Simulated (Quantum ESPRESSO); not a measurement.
**CaO (Lime): the gap against the share of exact exchange**

Aim: the gap of CaO (Lime) for a series of mixing parameters, and the slope.

Main program and level: Quantum ESPRESSO 7.5; DFT PBE, scalar-relativistic, plane waves, PseudoDojo norm-conserving pseudopotentials, table sr-pbe-0.4.1-standard, in the first sound run; inputs show where later runs differ.

## (1) The starting structure

Symmetry: Fm-3m, No. 225, cubic system. The conventional cell has a = 4.813 Å, b = 4.813 Å, c = 4.813 Å, α = 90.00°, β = 90.00°, γ = 90.00°. Nearest to Ca lie 6 O at 2.41 Å. O has 6 Ca at 2.41 Å nearest. Farther neighbours and most contacts between anions are not listed.

## (2) Ground state

The semilocal ground state, on a finer mesh, as the point of departure.

File scf.in:

```
&CONTROL
  calculation = 'scf'
  prefix      = 'x'
  outdir      = './tmp'
  pseudo_dir  = './pseudo'
  tprnfor     = .true.
  tstress     = .true.
/
&SYSTEM
  ibrav       = 0
  nat         = 2
  ntyp        = 2
  ecutwfc     = 84.0
  occupations = 'fixed'
  nbnd        = 10
/
&ELECTRONS
  conv_thr         = 1.0d-12
  mixing_beta      = 0.7
  electron_maxstep = 100
/
ATOMIC_SPECIES
 Ca     40.0780  Ca.upf
 O      15.9990  O.upf
CELL_PARAMETERS angstrom
     0.000000000    2.406500000    2.406500000
     2.406500000    0.000000000    2.406500000
     2.406500000    2.406500000    0.000000000
ATOMIC_POSITIONS crystal
 Ca     0.000000000   0.000000000   0.000000000
 O      0.500000000   0.500000000   0.500000000
K_POINTS automatic
 8 8 8 0 0 0
```

On the command line:

```console
> OMP_NUM_THREADS=1 mpirun -n 8 pw.x -nk 8 -in scf.in > scf.out
```

The log of the run:

```text
Program PWSCF v.7.5

     This program is part of the open-source Quantum ESPRESSO suite
     for quantum simulation of materials; please cite
         "P. Giannozzi et al., J. Phys.:Condens. Matter 21 395502 (2009);
         "P. Giannozzi et al., J. Phys.:Condens. Matter 29 465901 (2017);
         "P. Giannozzi et al., J. Chem. Phys. 152 154105 (2020);
     in publications or presentations arising from this work. More details at

     Message from routine setup:
     using ibrav=0 with symmetry is DISCOURAGED, use correct ibrav instead

     G-vector sticks info
     --------------------
     sticks:   dense  smooth     PW     G-vecs:    dense   smooth      PW
     Sum         955     955    295                19603    19603    3215

     Using Slab Decomposition

     bravais-lattice index     =            0
     lattice parameter (alat)  =       6.4313  a.u.
     unit-cell volume          =     188.0980 (a.u.)^3
     number of atoms/cell      =            2
     number of atomic types    =            2
     number of electrons       =        16.00
     number of Kohn-Sham states=           10
     kinetic-energy cutoff     =      84.0000  Ry
     charge density cutoff     =     336.0000  Ry
     scf convergence threshold =      1.0E-12
     mixing beta               =       0.7000
     number of iterations used =            8  plain     mixing
     Exchange-correlation= PBE
                           (   1   4   3   4   0   0   0)

     celldm(1)=   6.431314  celldm(2)=   0.000000  celldm(3)=   0.000000
     celldm(4)=   0.000000  celldm(5)=   0.000000  celldm(6)=   0.000000

     crystal axes: (cart. coord. in units of alat)
               a(1) = (   0.000000   0.707107   0.707107 )
               a(2) = (   0.707107   0.000000   0.707107 )
               a(3) = (   0.707107   0.707107   0.000000 )

     reciprocal axes: (cart. coord. in units 2 pi/alat)
               b(1) = ( -0.707107  0.707107  0.707107 )
               b(2) = (  0.707107 -0.707107  0.707107 )
               b(3) = (  0.707107  0.707107 -0.707107 )

     PseudoPot. # 1 for Ca read from file:
     ./pseudo/Ca.upf
     Pseudo is Norm-conserving + core correction, Zval = 10.0
     Using radial grid of 1766 points,  6 beta functions with:
                l(1) =   0
                l(2) =   0
                l(3) =   1
                l(4) =   1
                l(5) =   2
                l(6) =   2

     PseudoPot. # 2 for O  read from file:
     ./pseudo/O.upf
     Pseudo is Norm-conserving + core correction, Zval =  6.0
     Using radial grid of  936 points,  5 beta functions with:
                l(1) =   0
                l(2) =   0
                l(3) =   1
                l(4) =   1
                l(5) =   2

     atomic species   valence    mass     pseudopotential
     Ca               10.00    40.07800     Ca( 1.00)
     O                 6.00    15.99900     O ( 1.00)

     48 Sym. Ops., with inversion, found

   Cartesian axes

     site n.     atom                  positions (alat units)
         1        Ca     tau(   1) = (   0.0000000   0.0000000   0.0000000  )
         2        O      tau(   2) = (   0.7071068   0.7071068   0.7071068  )

     number of k points=    29
                       cart. coord. in units 2pi/alat
        k(    1) = (   0.0000000   0.0000000   0.0000000), wk =   0.0039062
        k(    2) = (   0.0883883   0.0883883  -0.0883883), wk =   0.0312500
        k(    3) = (   0.1767767   0.1767767  -0.1767767), wk =   0.0312500
        k(    4) = (   0.2651650   0.2651650  -0.2651650), wk =   0.0312500
        k(    5) = (  -0.3535534  -0.3535534   0.3535534), wk =   0.0156250
        k(    6) = (   0.1767767   0.0000000   0.0000000), wk =   0.0234375
        k(    7) = (   0.2651650   0.0883883  -0.0883883), wk =   0.0937500
        k(    8) = (   0.3535534   0.1767767  -0.1767767), wk =   0.0937500
        k(    9) = (  -0.2651650  -0.4419417   0.4419417), wk =   0.0937500
        k(   10) = (  -0.1767767  -0.3535534   0.3535534), wk =   0.0937500
        k(   11) = (  -0.0883883  -0.2651650   0.2651650), wk =   0.0937500
        k(   12) = (   0.0000000  -0.1767767   0.1767767), wk =   0.0468750
        k(   13) = (   0.3535534   0.0000000   0.0000000), wk =   0.0234375
        k(   14) = (   0.4419417   0.0883883  -0.0883883), wk =   0.0937500
        k(   15) = (  -0.1767767  -0.5303301   0.5303301), wk =   0.0937500
        k(   16) = (  -0.0883883  -0.4419417   0.4419417), wk =   0.0937500
[...]
k(   22) = (   0.3535534   0.1767767   0.0000000), wk =   0.0937500
        k(   23) = (  -0.2651650  -0.4419417   0.6187184), wk =   0.1875000
        k(   24) = (  -0.1767767  -0.3535534   0.5303301), wk =   0.0937500
        k(   25) = (  -0.1767767  -0.5303301   0.7071068), wk =   0.0937500
        k(   26) = (  -0.0883883  -0.4419417   0.6187184), wk =   0.1875000
        k(   27) = (   0.0000000  -0.3535534   0.5303301), wk =   0.0937500
        k(   28) = (  -0.7071068   0.1767767  -0.0000000), wk =   0.0468750
        k(   29) = (  -0.7071068   0.3535534   0.0000000), wk =   0.0234375

     Dense  grid:    19603 G-vectors     FFT dimensions: (  40,  40,  40)

     Initial potential from superposition of free atoms

     starting charge      15.9951, renormalised to      16.0000
     Starting wfcs are    9 randomized atomic wfcs +    1 random wfcs

     per-process dynamical memory:    18.7 Mb

     Self-consistent Calculation

     iteration #  1     ecut=    84.00 Ry     beta= 0.70
     Davidson diagonalization with overlap
     ethr =  1.00E-02,  avg # of iterations =  6.6

     total energy              =    -110.47942104 Ry
     estimated scf accuracy    <       0.53976399 Ry

     iteration #  2     ecut=    84.00 Ry     beta= 0.70
     Davidson diagonalization with overlap
     ethr =  3.37E-03,  avg # of iterations =  4.4

     total energy              =    -110.47154874 Ry
     estimated scf accuracy    <       1.58327999 Ry

     iteration #  3     ecut=    84.00 Ry     beta= 0.70
     Davidson diagonalization with overlap
     ethr =  3.37E-03,  avg # of iterations =  3.8

     total energy              =    -110.77124803 Ry
     estimated scf accuracy    <       0.00589555 Ry

     iteration #  4     ecut=    84.00 Ry     beta= 0.70
     Davidson diagonalization with overlap
     ethr =  3.68E-05,  avg # of iterations =  5.4

     total energy              =    -110.77401219 Ry
     estimated scf accuracy    <       0.00203215 Ry

     iteration #  5     ecut=    84.00 Ry     beta= 0.70
     Davidson diagonalization with overlap
     ethr =  1.27E-05,  avg # of iterations =  3.3

[...]
iteration #  7     ecut=    84.00 Ry     beta= 0.70
     Davidson diagonalization with overlap
     ethr =  2.37E-08,  avg # of iterations =  2.2

     total energy              =    -110.77445984 Ry
     estimated scf accuracy    <       0.00000055 Ry

     iteration #  8     ecut=    84.00 Ry     beta= 0.70
     Davidson diagonalization with overlap
     ethr =  3.45E-09,  avg # of iterations =  4.1

     total energy              =    -110.77446013 Ry
     estimated scf accuracy    <       0.00000038 Ry

     iteration #  9     ecut=    84.00 Ry     beta= 0.70
     Davidson diagonalization with overlap
     ethr =  2.39E-09,  avg # of iterations =  1.3

     total energy              =    -110.77446012 Ry
     estimated scf accuracy    <       0.00000010 Ry

     iteration # 10     ecut=    84.00 Ry     beta= 0.70
     Davidson diagonalization with overlap
     ethr =  6.09E-10,  avg # of iterations =  2.8

     total energy              =    -110.77446014 Ry
     estimated scf accuracy    <          4.5E-10 Ry

     iteration # 11     ecut=    84.00 Ry     beta= 0.70
     Davidson diagonalization with overlap
     ethr =  2.80E-12,  avg # of iterations =  6.2

     total energy              =    -110.77446014 Ry
     estimated scf accuracy    <          8.7E-09 Ry

     iteration # 12     ecut=    84.00 Ry     beta= 0.70
     Davidson diagonalization with overlap
     ethr =  2.80E-12,  avg # of iterations =  4.3

     total energy              =    -110.77446014 Ry
     estimated scf accuracy    <          3.9E-10 Ry

     iteration # 13     ecut=    84.00 Ry     beta= 0.70
     Davidson diagonalization with overlap
     ethr =  2.43E-12,  avg # of iterations =  3.3

     total energy              =    -110.77446014 Ry
     estimated scf accuracy    <          1.4E-11 Ry

     iteration # 14     ecut=    84.00 Ry     beta= 0.70
     Davidson diagonalization with overlap
     ethr =  1.00E-13,  avg # of iterations =  3.8

     total energy              =    -110.77446014 Ry
     estimated scf accuracy    <          1.4E-11 Ry

     iteration # 15     ecut=    84.00 Ry     beta= 0.70
     Davidson diagonalization with overlap
     ethr =  1.00E-13,  avg # of iterations =  3.1

     total energy              =    -110.77446014 Ry
     estimated scf accuracy    <          1.2E-12 Ry

     iteration # 16     ecut=    84.00 Ry     beta= 0.70
     Davidson diagonalization with overlap
     ethr =  1.00E-13,  avg # of iterations =  1.4

     End of self-consistent calculation

          k = 0.0000 0.0000 0.0000 (  2445 PWs)   bands (ev):

   -29.9285 -10.6889 -10.6889 -10.6889  -7.7172   7.7453   7.7453   7.7453
    12.4602  13.9727

          k = 0.0884 0.0884-0.0884 (  2463 PWs)   bands (ev):

   -29.9140 -10.8909 -10.6968 -10.6968  -7.5050   7.2183   7.5393   7.5393
    13.1384  13.9322

          k = 0.1768 0.1768-0.1768 (  2451 PWs)   bands (ev):

   -29.8788 -11.2995 -10.7155 -10.7155  -7.0699   6.2304   7.0974   7.0974
    13.9975  14.5875

          k = 0.2652 0.2652-0.2652 (  2455 PWs)   bands (ev):

   -29.8433 -11.6408 -10.7341 -10.7341  -6.6988   5.4352   6.7127   6.7127
    14.4446  15.8128

          k =-0.3536-0.3536 0.3536 (  2452 PWs)   bands (ev):

   -29.8285 -11.7691 -10.7418 -10.7418  -6.5570   5.1382   6.5661   6.5661
    14.7770  16.2337

          k = 0.1768 0.0000 0.0000 (  2461 PWs)   bands (ev):

   -29.9092 -10.8952 -10.7216 -10.7216  -7.4679   6.9256   7.6276   7.6276
    13.2042  13.4527

          k = 0.2652 0.0884-0.0884 (  2459 PWs)   bands (ev):

   -29.8811 -11.1788 -10.7525 -10.7386  -7.1841   6.2950   7.2724   7.3746
    13.2605  14.1749

          k = 0.3536 0.1768-0.1768 (  2445 PWs)   bands (ev):

   -29.8458 -11.4995 -10.7712 -10.7677  -6.8666   5.7276   6.7844   6.9779
    13.6443  15.2666

          k =-0.2652-0.4419 0.4419 (  2446 PWs)   bands (ev):

   -29.8241 -11.6780 -10.8043 -10.7671  -6.6789   5.3872   6.5780   6.6781
    14.4260  15.3008

          k =-0.1768-0.3536 0.3536 (  2435 PWs)   bands (ev):

   -29.8290 -11.6448 -10.8244 -10.7425  -6.6979   5.4282   6.6127   6.7177
    14.5127  15.2664

          k =-0.0884-0.2652 0.2652 (  2455 PWs)   bands (ev):

   -29.8575 -11.4183 -10.8100 -10.7117  -6.9213   5.8741   6.8080   7.0984
    13.9357  14.9561

          k = 0.0000-0.1768 0.1768 (  2449 PWs)   bands (ev):

   -29.8927 -11.1060 -10.7576 -10.6927  -7.2557   6.5831   7.1827   7.4757
    13.7566  13.8872

          k = 0.3536 0.0000 0.0000 (  2429 PWs)   bands (ev):

   -29.8631 -11.1884 -10.8004 -10.8004  -7.2026   6.0853   7.4491   7.4491
    12.4629  14.3491

          k = 0.4419 0.0884-0.0884 (  2446 PWs)   bands (ev):

   -29.8352 -11.3328 -10.8504 -10.8314  -7.1238   5.9856   7.1304   7.2621
    12.4061  15.1837

          k =-0.1768-0.5303 0.5303 (  2437 PWs)   bands (ev):

   -29.8137 -11.4511 -10.9398 -10.8276  -6.9881   5.9723   6.6756   6.9561
    13.0963  15.5789

          k =-0.0884-0.4419 0.4419 (  2437 PWs)   bands (ev):

   -29.8113 -11.4886 -11.0041 -10.7913  -6.8674   5.8026   6.6571   6.7178
    14.1866  14.9199

          k = 0.0000-0.3536 0.3536 (  2437 PWs)   bands (ev):

[...]
k = 0.5303-0.0000 0.0000 (  2438 PWs)   bands (ev):

[...]
k =-0.0884-0.6187 0.6187 (  2440 PWs)   bands (ev):

[...]
k = 0.0000-0.5303 0.5303 (  2430 PWs)   bands (ev):

[...]
k =-0.7071 0.0000 0.0000 (  2450 PWs)   bands (ev):

[...]
k = 0.3536 0.1768 0.0000 (  2456 PWs)   bands (ev):

   -29.8531 -11.3375 -10.8443 -10.7507  -7.0253   5.9500   6.9805   7.2359
    13.1273  14.8391

          k =-0.2652-0.4419 0.6187 (  2441 PWs)   bands (ev):

   -29.8249 -11.4875 -10.9076 -10.7869  -6.8834   5.7689   6.6936   6.9138
    13.6228  15.2202

          k =-0.1768-0.3536 0.5303 (  2448 PWs)   bands (ev):

   -29.8132 -11.5483 -10.9224 -10.8115  -6.8288   5.7173   6.6315   6.7068
    14.4812  14.5642

          k =-0.1768-0.5303 0.7071 (  2435 PWs)   bands (ev):

   -29.8142 -11.3384 -10.9306 -10.8830  -7.1470   6.1305   6.9469   7.1141
    12.4734  15.5591

          k =-0.0884-0.4419 0.6187 (  2440 PWs)   bands (ev):

   -29.8024 -11.3108 -11.0499 -10.9078  -7.0769   6.2706   6.6451   6.8792
    13.2615  15.1005

          k = 0.0000-0.3536 0.5303 (  2450 PWs)   bands (ev):

   -29.8069 -11.3758 -11.0536 -10.8527  -6.9664   6.0250   6.7178   6.7349
    14.1879  14.3969

          k =-0.7071 0.1768-0.0000 (  2434 PWs)   bands (ev):

   -29.7983 -11.2247 -11.0100 -10.9662  -7.2924   6.4936   6.9043   7.0888
    12.2315  16.0040

          k =-0.7071 0.3536 0.0000 (  2468 PWs)   bands (ev):

   -29.7978 -11.1007 -11.0965 -11.0965  -7.1084   6.4788   6.6927   6.6927
    14.0540  14.0540

     highest occupied, lowest unoccupied level (ev):     7.7453   11.4074

!    total energy              =    -110.77446014 Ry
     estimated scf accuracy    <          6.3E-13 Ry

     The total energy is the sum of the following terms:
     one-electron contribution =     -25.34051137 Ry
     hartree contribution      =      20.74125895 Ry
     xc contribution           =     -23.24081495 Ry
     ewald contribution        =     -82.93439277 Ry

     convergence has been achieved in  16 iterations

     Forces acting on atoms (cartesian axes, Ry/au):

     atom    1 type  1   force =    -0.00000000   -0.00000000    0.00000000
     atom    2 type  2   force =     0.00000000    0.00000000   -0.00000000

     Total force =     0.000000     Total SCF correction =     0.000000

     Computing stress (Cartesian axis) and pressure

          total   stress  (Ry/bohr**3)                   (kbar)     P=        8.88
   0.00006034  -0.00000000   0.00000000            8.88       -0.00        0.00
  -0.00000000   0.00006034  -0.00000000           -0.00        8.88       -0.00
   0.00000000  -0.00000000   0.00006034            0.00       -0.00        8.88

     Writing all to output data dir ./tmp/x.save/ :
     XML data file, charge density, pseudopotentials, collected wavefunctions

   JOB DONE.
```

Run time: 4.7 s. Hardware: 8 MPI ranks of Intel Xeon at 2.60GHz (Ice Lake), shared host; peak memory 0.08 GiB; 36 s of CPU time.

Numbers from this step:

- free energy: -1507.1633 eV
- energy per atom: -753.5817 eV
- volume per atom: 13.94 Å³
- pressure: 0.8880 GPa
- gap on the ground-state mesh: 3.662 eV

At this level the gap is 3.66 eV on the k-mesh of the self-consistent run, which can miss the band edges.

(Continued in part 2 of 3.)

[Launcher and loader lines and one remark on files are left out of these logs.]

[Logs are printed without paths, hosts, clocks, repeated set-up lines and the standing remarks that a program may print on its own settings, such as how far it seeks lower states.]

[Hosts, paths, dates, database ids (printed as entryN), source tags and the programs' standing remarks are cut or masked in the printed files.]
